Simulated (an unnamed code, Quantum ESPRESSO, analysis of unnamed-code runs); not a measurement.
# Al_i in AlN (P6_3mc): levels and formation energies

Aim: transition levels and formation energies of Al_i in AlN (P6_3mc), from a cell of 72 host atoms with 1 Al put in.

Program: the unnamed code. Level of theory: plane-wave PAW DFT, PBEsol. Results are calculated unless marked as measured.

## (1) The starting structure

The cell holds 73 atoms: 37 Al and 36 N. Its edges and angles: a = 9.345 Å, b = 9.345 Å, c = 9.978 Å, α = 90.0°, β = 90.0°, γ = 120.0°. It derives from AlN (space group P6_3mc). Nearest the centre at fractional (0.768, 0.717, 0.095): Al73 at 0.00 Å, Al65 at 1.83 Å, N71 at 1.83 Å, Al62 at 1.83 Å, N60 at 1.83 Å, Al70 at 1.83 Å, N68 at 1.83 Å, N39 at 2.79 Å.

As a file:

```xyz
73
Lattice="9.3450 0.0000 0.0000 -4.6725 8.0930 0.0000 0.0000 0.0000 9.9778" Properties=species:S:1:pos:R:3 pbc="T T T"
Al    1.5575    0.8992    2.4901
Al    0.0000    1.7984    4.9845
N     1.5575    0.8992    4.3946
N     0.0000    1.7984    1.9002
Al    1.5575    0.8992    7.4790
Al    0.0000    1.7984    9.9734
N     1.5575    0.8992    9.3835
N     0.0000    1.7984    6.8891
Al    0.0000    3.5969    2.4901
Al   -1.5575    4.4961    4.9845
N     0.0000    3.5969    4.3946
N    -1.5575    4.4961    1.9002
Al    0.0000    3.5969    7.4790
Al   -1.5575    4.4961    9.9734
N     0.0000    3.5969    9.3835
N    -1.5575    4.4961    6.8891
Al   -1.5575    6.2945    2.4901
Al   -3.1150    7.1938    4.9845
N    -1.5575    6.2945    4.3946
N    -3.1150    7.1938    1.9002
Al   -1.5575    6.2945    7.4790
Al   -3.1150    7.1938    9.9734
N    -1.5575    6.2945    9.3835
N    -3.1150    7.1938    6.8891
Al    4.6725    0.8992    2.4901
Al    3.1150    1.7984    4.9845
N     4.6725    0.8992    4.3946
N     3.1150    1.7984    1.9002
Al    4.6725    0.8992    7.4790
Al    3.1150    1.7984    9.9734
N     4.6725    0.8992    9.3835
N     3.1150    1.7984    6.8891
Al    3.1150    3.5969    2.4901
Al    1.5575    4.4961    4.9845
N     3.1150    3.5969    4.3946
N     1.5575    4.4961    1.9002
Al    3.1150    3.5969    7.4790
Al    1.5575    4.4961    9.9734
N     3.1150    3.5969    9.3835
N     1.5575    4.4961    6.8891
Al    1.5575    6.2945    2.4901
Al    0.0000    7.1938    4.9845
N     1.5575    6.2945    4.3946
N     0.0000    7.1938    1.9002
Al    1.5575    6.2945    7.4790
Al    0.0000    7.1938    9.9734
N     1.5575    6.2945    9.3835
N     0.0000    7.1938    6.8891
Al    7.7875    0.8992    2.4901
Al    6.2300    1.7984    4.9845
N     7.7875    0.8992    4.3946
N     6.2300    1.7984    1.9002
Al    7.7875    0.8992    7.4790
Al    6.2300    1.7984    9.9734
N     7.7875    0.8992    9.3835
N     6.2300    1.7984    6.8891
Al    6.2300    3.5969    2.4901
Al    4.6725    4.4961    4.9845
N     6.2300    3.5969    4.3946
N     4.6725    4.4961    1.9002
Al    6.2300    3.5969    7.4790
Al    4.6725    4.4961    9.9734
N     6.2300    3.5969    9.3835
N     4.6725    4.4961    6.8891
Al    4.6725    6.2945    2.4901
Al    3.1150    7.1938    4.9845
N     4.6725    6.2945    4.3946
N     3.1150    7.1938    1.9002
Al    4.6725    6.2945    7.4790
Al    3.1150    7.1938    9.9734
N     4.6725    6.2945    9.3835
N     3.1150    7.1938    6.8891
Al    3.8273    5.8066    0.9479
```

Known beforehand: the electronic dielectric constant, (4.51, 4.51, 4.73) along x, y and z, and the static one, (8.19, 8.19, 9.69) along x, y and z, from a response run on this crystal (DFPT, PBEsol, ph.x of Quantum ESPRESSO) at that run's own cell.

The cell's shortest repeat is 9.3 Å.

## (2) the unnamed code: the charge states

Each charge needs its own total energy at its own relaxed structure. The first state starts from small random displacements of the atoms near the defect, and the others from the structure of a charge already relaxed. A uniform background keeps charged cells neutral.

Method: plane-wave PAW DFT, PBEsol. One state in full; the table below says how the others differ.

input.yaml reads:

```yaml
crystal:
  lattice:
    - [9.3449670082, 8.62e-08, 0.0]
    - [-4.6724835787, 8.0929787835, 0.0]
    - [0.0, 0.0, 9.9778324024]
  atoms:
    - { symbol: Al, position: [0.2222222222, 0.1111111111, 0.249560765] }
    - { symbol: Al, position: [0.1111111111, 0.2222222222, 0.499560765] }
    - { symbol: "N", position: [0.2222222222, 0.1111111111, 0.440439235] }
    - { symbol: "N", position: [0.1111111111, 0.2222222222, 0.190439235] }
    - { symbol: Al, position: [0.2222222222, 0.1111111111, 0.749560765] }
    - { symbol: Al, position: [0.1111111111, 0.2222222222, 0.999560765] }
    - { symbol: "N", position: [0.2222222222, 0.1111111111, 0.940439235] }
    - { symbol: "N", position: [0.1111111111, 0.2222222222, 0.690439235] }
    - { symbol: Al, position: [0.2222222222, 0.4444444444, 0.249560765] }
    - { symbol: Al, position: [0.1111111111, 0.5555555556, 0.499560765] }
    - { symbol: "N", position: [0.2222222222, 0.4444444444, 0.440439235] }
    - { symbol: "N", position: [0.1111111111, 0.5555555556, 0.190439235] }
    - { symbol: Al, position: [0.2222222222, 0.4444444444, 0.749560765] }
    - { symbol: Al, position: [0.1111111111, 0.5555555556, 0.999560765] }
    - { symbol: "N", position: [0.2222222222, 0.4444444444, 0.940439235] }
    - { symbol: "N", position: [0.1111111111, 0.5555555556, 0.690439235] }
    - { symbol: Al, position: [0.2222222222, 0.7777777778, 0.249560765] }
    - { symbol: Al, position: [0.1111111111, 0.8888888889, 0.499560765] }
    - { symbol: "N", position: [0.2222222222, 0.7777777778, 0.440439235] }
    - { symbol: "N", position: [0.1121379019, 0.888733281, 0.1855377028] }
    - { symbol: Al, position: [0.2222222222, 0.7777777778, 0.749560765] }
    - { symbol: Al, position: [0.1139675709, 0.8940542013, 1.0022981002] }
    - { symbol: "N", position: [0.2222222222, 0.7777777778, 0.940439235] }
    - { symbol: "N", position: [0.1111111111, 0.8888888889, 0.690439235] }
    - { symbol: Al, position: [0.5555555556, 0.1111111111, 0.249560765] }
    - { symbol: Al, position: [0.4444444444, 0.2222222222, 0.499560765] }
    - { symbol: "N", position: [0.5555555556, 0.1111111111, 0.440439235] }
    - { symbol: "N", position: [0.4444444444, 0.2222222222, 0.190439235] }
    - { symbol: Al, position: [0.5555555556, 0.1111111111, 0.749560765] }
    - { symbol: Al, position: [0.4444444444, 0.2222222222, 0.999560765] }
    - { symbol: "N", position: [0.5555555556, 0.1111111111, 0.940439235] }
    - { symbol: "N", position: [0.4444444444, 0.2222222222, 0.690439235] }
    - { symbol: Al, position: [0.5542581831, 0.4389210573, 0.2477831315] }
    - { symbol: Al, position: [0.4444444444, 0.5555555556, 0.499560765] }
    - { symbol: "N", position: [0.5555555556, 0.4444444444, 0.440439235] }
    - { symbol: "N", position: [0.4382967905, 0.5525184358, 0.189942777] }
    - { symbol: Al, position: [0.5555555556, 0.4444444444, 0.749560765] }
    - { symbol: Al, position: [0.4424392811, 0.5505667909, 1.0024810711] }
    - { symbol: "N", position: [0.5510187479, 0.4410874122, 0.9371941096] }
    - { symbol: "N", position: [0.4444444444, 0.5555555556, 0.690439235] }
    - { symbol: Al, position: [0.5552780917, 0.7796954172, 0.2541815126] }
    - { symbol: Al, position: [0.4444444444, 0.8888888889, 0.499560765] }
    - { symbol: "N", position: [0.5555555556, 0.7777777778, 0.440439235] }
    - { symbol: "N", position: [0.4444444444, 0.8888888889, 0.190439235] }
    - { symbol: Al, position: [0.5555555556, 0.7777777778, 0.749560765] }
    - { symbol: Al, position: [0.4444444444, 0.8888888889, 0.999560765] }
    - { symbol: "N", position: [0.5511919333, 0.7725500547, 0.9383305751] }
    - { symbol: "N", position: [0.4444444444, 0.8888888889, 0.690439235] }
    - { symbol: Al, position: [0.8888888889, 0.1111111111, 0.249560765] }
    - { symbol: Al, position: [0.7777777778, 0.2222222222, 0.499560765] }
    - { symbol: "N", position: [0.8888888889, 0.1111111111, 0.440439235] }
    - { symbol: "N", position: [0.7777777778, 0.2222222222, 0.190439235] }
    - { symbol: Al, position: [0.8888888889, 0.1111111111, 0.749560765] }
    - { symbol: Al, position: [0.7777777778, 0.2222222222, 0.999560765] }
    - { symbol: "N", position: [0.8888888889, 0.1111111111, 0.940439235] }
    - { symbol: "N", position: [0.7777777778, 0.2222222222, 0.690439235] }
    - { symbol: Al, position: [0.8888888889, 0.4444444444, 0.249560765] }
    - { symbol: Al, position: [0.7777777778, 0.5555555556, 0.499560765] }
    - { symbol: "N", position: [0.8888888889, 0.4444444444, 0.440439235] }
    - { symbol: "N", position: [0.7800428517, 0.5587894104, 0.186212799] }
    - { symbol: Al, position: [0.8888888889, 0.4444444444, 0.749560765] }
    - { symbol: Al, position: [0.7835840411, 0.5590738714, 1.0011733566] }
    - { symbol: "N", position: [0.8888888889, 0.4444444444, 0.940439235] }
    - { symbol: "N", position: [0.7777777778, 0.5555555556, 0.690439235] }
    - { symbol: Al, position: [0.8905374628, 0.7752815406, 0.2532555825] }
    - { symbol: Al, position: [0.7777777778, 0.8888888889, 0.499560765] }
    - { symbol: "N", position: [0.8916419516, 0.774800518, 0.4385690052] }
    - { symbol: "N", position: [0.7740174885, 0.8912480274, 0.1902272811] }
    - { symbol: Al, position: [0.8896317551, 0.7830210634, 0.747578694] }
    - { symbol: Al, position: [0.7726101062, 0.8886045685, 0.9978565174] }
    - { symbol: "N", position: [0.8858993305, 0.77387356, 0.9441994415] }
    - { symbol: "N", position: [0.7777777778, 0.8888888889, 0.690439235] }
    - { symbol: Al, position: [0.7699265718, 0.7131390574, 0.0947783502] }
total_charge: 1
basis:
  ecutwfc: 420
  xc_grid: 2
hamiltonian:
  xc: pbesol
  pseudopotentials: { kind: paw, paw: { folder: soft_1 }, xc_functional: pbe }
kpoints:
  mp_grid: { grid: [1, 1, 1], shift: [0.25, 0.25, 0.25] }
scf:
  occupations: { method: fixed }
  max_iter: 100
output:
  forces: true
  eigenvalues: unsolved
  write_density: true
  write_potential: true
  volumetric_format: npy
relax:
  f_tol: 0.02
  max_steps: 70
```

The run is started by

```sh
$ dft run input.yaml --threads 4 --pin off --max-ram 16015MiB --backend cpu --events-out ev --progress --plain --runs-dir out
```

Numbers of over 12 decimals in the logs are rounded to 6 here.

Log:

```text
[... repeated set-up lines and file paths are left out, and long positions are rounded to six places ...]
settings of this run that can trade accuracy for cost: output.eigenvalues: unsolved. Do not mix this run's numbers with those of runs without the same settings; the input reference describes each key
The last accepted step is kept in <dir> (removed where the run ends without a failure and the disk answers)
Engine: dft, x86_64-unknown-linux-gnu
Pseudopotentials: kind: paw
Pseudopotential: Al, paw, valence charge 3, recommended cutoff 420 eV (normal), soft_1/Al.paw
Pseudopotential: N, paw, valence charge 5, recommended cutoff 420 eV (normal), soft_1/N.paw
Functional definition: PBEsol
  exchange = pbesol_x
  correlation = pbesol_c
Crystal: 73 atoms, lattice volume = 754.610 Å³
Basis set: ecut = 420 eV, 14781 PW (Γ), exchange–correlation on 128×128×144 points (8 copies of the dense FFT grid, shifted against one another)
Bands: 218, of which v1, the nominal top of the filled ones, is band 145 counted from 1 (144 counted from 0)
Symmetry: 1 space group operations
Space group: P1 (ITA 1), of the structure as read, at distance tolerance 9.1e-5 Å
k-points: 1
Non-local potential: Al, projectors of the file, l = 0: 2, l = 1: 2, l = 2: 1
Non-local potential: N, projectors of the file, l = 0: 2, l = 1: 2, l = 2: 1
PAW form: soft (Blöchl's): semilocal exchange-correlation on the pseudo side does not see the compensation charge
PAW frozen core: Al, regenerated for the run's functional, and the local potential with it (the file was generated under x = pbe(κ = 0.804, μ = 0.219515), c = pbe(β = 0.066725))
[...]
[... 2 atoms left out ...]
  atom  65  Al    -0.00034214     0.00172679     0.00008933
  [... 2 atoms left out ...]
  atom  68  N      0.00013266    -0.00321917    -0.00079076
  [... 1 atom left out ...]
  atom  70  Al    -0.00020246     0.00162188     0.00439989
  atom  71  N     -0.00077529    -0.00380803     0.00021060
  [... 1 atom left out ...]
  atom  73  Al     0.00171118     0.00642784    -0.00180214
  max |Σ_I F_I| component: 6.01e-5 eV/Å
--- Band table (eV) ---
  k-point 0: bands = ["-7.8970", "-7.5442", "-7.3834", "-7.2537", [... 210 left out ...] "17.1009", "17.2018", "17.3976", "17.5132"]
--- Relaxed structure (15 steps of the walk, 15 accepted, 0 SCFs on fresh bases) ---
  F+E_penalty+E_count = -33142.34952777 eV   max|allowed force component| = 7.534e-3 eV/Å
  atoms:
    - { symbol: Al, position: [0.224265, 0.113334, 0.248208] }
    - { symbol: Al, position: [0.114198, 0.224370, 0.500478] }
    [... 30 atoms left out ...]
    - { symbol: Al, position: [0.550945, 0.433425, 0.258029] }
    [... 4 atoms left out ...]
    - { symbol: Al, position: [0.444360, 0.559056, 0.981937] }
    [... 8 atoms left out ...]
    - { symbol: N, position: [0.535754, 0.775107, 0.913541] }
    [... 12 atoms left out ...]
    - { symbol: N, position: [0.778717, 0.567829, 0.192070] }
    [... 1 atom left out ...]
    - { symbol: Al, position: [0.783171, 0.558770, 0.981739] }
    [... 2 atoms left out ...]
    - { symbol: Al, position: [0.915824, 0.787329, 0.279922] }
    [... 2 atoms left out ...]
    - { symbol: N, position: [0.773788, 0.877983, 0.255032] }
    [... 1 atom left out ...]
    - { symbol: Al, position: [0.768557, 0.869952, 0.937553] }
    - { symbol: N, position: [0.907014, 0.775558, 0.914311] }
    [... 1 atom left out ...]
    - { symbol: Al, position: [0.688053, 0.706939, 0.132479] }
settings of this run that can trade accuracy for cost: output.eigenvalues: unsolved. Do not mix this run's numbers with those of runs without the same settings; the input reference describes each key
[key lines of the parts left out:]
SCF converged after 5 iterations
Free energy (F): -33142.349528 eV
Fermi energy:    9.962843 eV
```

Run time: 65 s. Hardware: 4 threads of AMD EPYC 9R14 (Zen 4), shared host; peak memory 1.2 GiB; 4 min of CPU time.

The runs, on 4 threads of AMD EPYC 9R14 (Zen 4), shared host:

```
charge  moment held (μB)                k-points  occupations    outcome  force calls  largest force component (eV/Å)     time
    +1           no spin  one point at (¼, ¼, ¼)        fixed  converged           15                          0.0075     65 s
    +3           no spin  one point at (¼, ¼, ¼)        fixed  converged            7                           0.017     29 s
    +2                 1  one point at (¼, ¼, ¼)        fixed  converged            9                           0.017     80 s
     0                 1  one point at (¼, ¼, ¼)        fixed  converged           14                          0.0054  2.1 min
```

## (3) Corrections and levels

A charged cell interacts with its periodic copies and the background. The energy of a point charge, screened by the host's static dielectric constant, removes the leading part. The potential at far atoms (Gaussian weight of 0.7 Å), less the host's and less the model's, gives a shift, which enters times the charge.

The host is the defect-free supercell at the same k-points; band edges come from the unit cell, dense mesh. Chemical potentials: Al (fcc) and N (N2 molecule), in the same program.

unnamed code, by state, in eV:

```
charge  moment (μB)  energy over the host, electrons at the valence top  point-charge term  shift at far sites  its spread  correction
    +1            0                                            -519.568              0.261               0.099       0.086       0.359
    +3            0                                            -527.363              2.348               0.014       0.144       2.389
    +2            1                                            -523.083              1.044               0.052       0.086       1.148
     0            1                                            -515.093              0.000               0.145       0.099       0.000
```

Potentials at atomic sites for charge +1, some of the atoms:

```
atom  distance from the model charge, at the starting site (Å)  potential less the host's (eV)  point-charge model (eV)
 N60                                                     1.743                          -0.498                   -0.442
Al65                                                     2.198                          -0.631                   -0.277
Al22                                                     2.951                           0.368                   -0.075
Al57                                                     3.605                           0.014                    0.005
 N44                                                     4.174                          -0.045                    0.040
Al37                                                     4.186                           0.243                    0.046
Al17                                                     4.275                           0.022                    0.046
 N72                                                     4.308                           0.225                    0.041
 Al9                                                     4.668                           0.016                    0.066
Al61                                                     4.765                           0.237                    0.084
 N24                                                     4.973                           0.170                    0.088
Al21                                                     5.255                           0.340                    0.100
 N32                                                     5.737                           0.230                    0.115
 N16                                                     5.819                           0.293                    0.116
Al50                                                     6.169                           0.246                    0.116
```

Levels between the charges obtained, the lowest state of each, in eV from the valence top:

```
  level  corrected  uncorrected
(+3/+2)      3.038        4.279
(+2/+1)      2.726        3.515
 (+1/0)      4.116        4.475
```

Limit set by the element alone; other compounds of these elements are not counted. Chemical potentials from the elements' reference states: Al 0.00 eV, N -2.94 eV. Formation energies (Al-rich), with the Fermi level at the valence top and at the conduction bottom (gap 4.08 eV):

```
charge  at valence top (eV)  at conduction bottom (eV)  correction included (eV)
    +3                -0.43                      11.82                      2.39
    +2                 2.61                      10.78                      1.15
    +1                 5.34                       9.42                      0.36
     0                 9.45                       9.45                      0.00
```

(Fermi level (eV), lowest formation energy (eV)): (0.00, -0.43), (0.37, 0.69), (0.74, 1.80), (1.11, 2.91), (1.48, 4.02), (1.85, 5.14), (2.23, 6.26), (2.60, 7.37), (2.97, 8.31), (3.34, 8.68), (3.71, 9.05), (4.08, 9.42)

Limit set by the element alone; other compounds of these elements are not counted. Chemical potentials from the elements' reference states: N 0.00 eV, Al -2.94 eV. Formation energy by charge state (N-rich; gap 4.08 eV):

```
charge  at valence top (eV)  at conduction bottom (eV)  correction included (eV)
    +3                 2.51                      14.77                      2.39
    +2                 5.55                      13.72                      1.15
    +1                 8.28                      12.36                      0.36
     0                12.39                      12.39                      0.00
```

| Fermi level (eV) | lowest formation energy (eV) |
| --- | --- |
| 0.00 | 2.51 |
| 0.37 | 3.63 |
| 0.74 | 4.74 |
| 1.11 | 5.85 |
| 1.48 | 6.96 |
| 1.85 | 8.08 |
| 2.23 | 9.20 |
| 2.60 | 10.31 |
| 2.97 | 11.25 |
| 3.34 | 11.62 |
| 3.71 | 11.99 |
| 4.08 | 12.36 |

## (4) Results

```
gap of the host                                                                                            : 4.08 eV
level (plus 3/plus 1)                                                                                      : 2.88 eV above the valence top
formation energy at charge plus 3, Fermi level at the valence top, the exchanged atoms from their elements : -0.43 eV
formation energy at charge plus 2, Fermi level at the valence top, the exchanged atoms from their elements : 2.61 eV
formation energy at charge plus 1, Fermi level at the valence top, the exchanged atoms from their elements : 5.34 eV
```

**Reading.** With the unnamed code, Al_i has (+3/+1) at 2.88 eV above the valence top and, in doubt (see the remarks), (+1/0) at 4.12 (just past the conduction bottom) eV, in a gap of 4.08 eV (charges 0 to +3 were run). The largest correction, 2.389 eV at charge +3, is 2.348 eV from the point charge and 0.041 eV from the shift. Of the steps between neighbouring charges, (+1/0) (4.12 eV) lies outside the gap. Where such a step puts a carrier into a host band, it costs more at these k-points than at the band edge (no band-filling term is applied), and its value means little; where the carrier stays bound, the too small gap or a large relaxation puts the step outside. (+3/+2) stands at 3.04 eV corrected and at 4.13 eV with the shift of the neutral cell alone; the second value is within 0.25 eV of a band edge or past it. The correction assumes a bound carrier. (+1/0) lies within 0.15 eV of a band edge, inside the error of the method. At this k-point the host supercell misses the unit cell's energy on a dense mesh by 0.016 eV an atom, so the levels may move on a mesh. The added atom ends up to 0.8 Å from its starting site, where the model charge stands; other sites weren't tried, so a charge may sit in a place that isn't its lowest. The potential shift scatters over the far sites; times the charge that is up to 0.43 eV, a measure of how far the corrections hold. Under Al-rich conditions the lowest formation energy of the charges run is negative for Fermi levels from 0.00 to 0.14 eV. Where the chemical potentials rest on the N2 molecule, as in the limit rich in that element, it is taken at 0 K, with no correction of the binding and no zero-point energy. Limits: one k-point off the zone centre stands for the whole zone; the host was not tested for a distortion of lower energy; PBEsol makes the gap too small and tends to spread out bound carriers.

[Logs are printed without paths, hosts, clocks, repeated set-up lines and the standing remarks that a program may print on its own settings, such as how far it seeks lower states.]

[Hosts, paths, dates, database ids (printed as entryN), source tags and the programs' standing remarks are cut or masked in the printed files.]

[Where a table of states has a column of steps, it counts the stored structures, which are thinned; the runs took as many ionic steps or more.]

[For some hosts the program warned that the k-mesh of the response run may be too coarse for force constants and the static dielectric constant; such warnings are not shown here.]

[This study's Quantum ESPRESSO runs used version 7.5.]
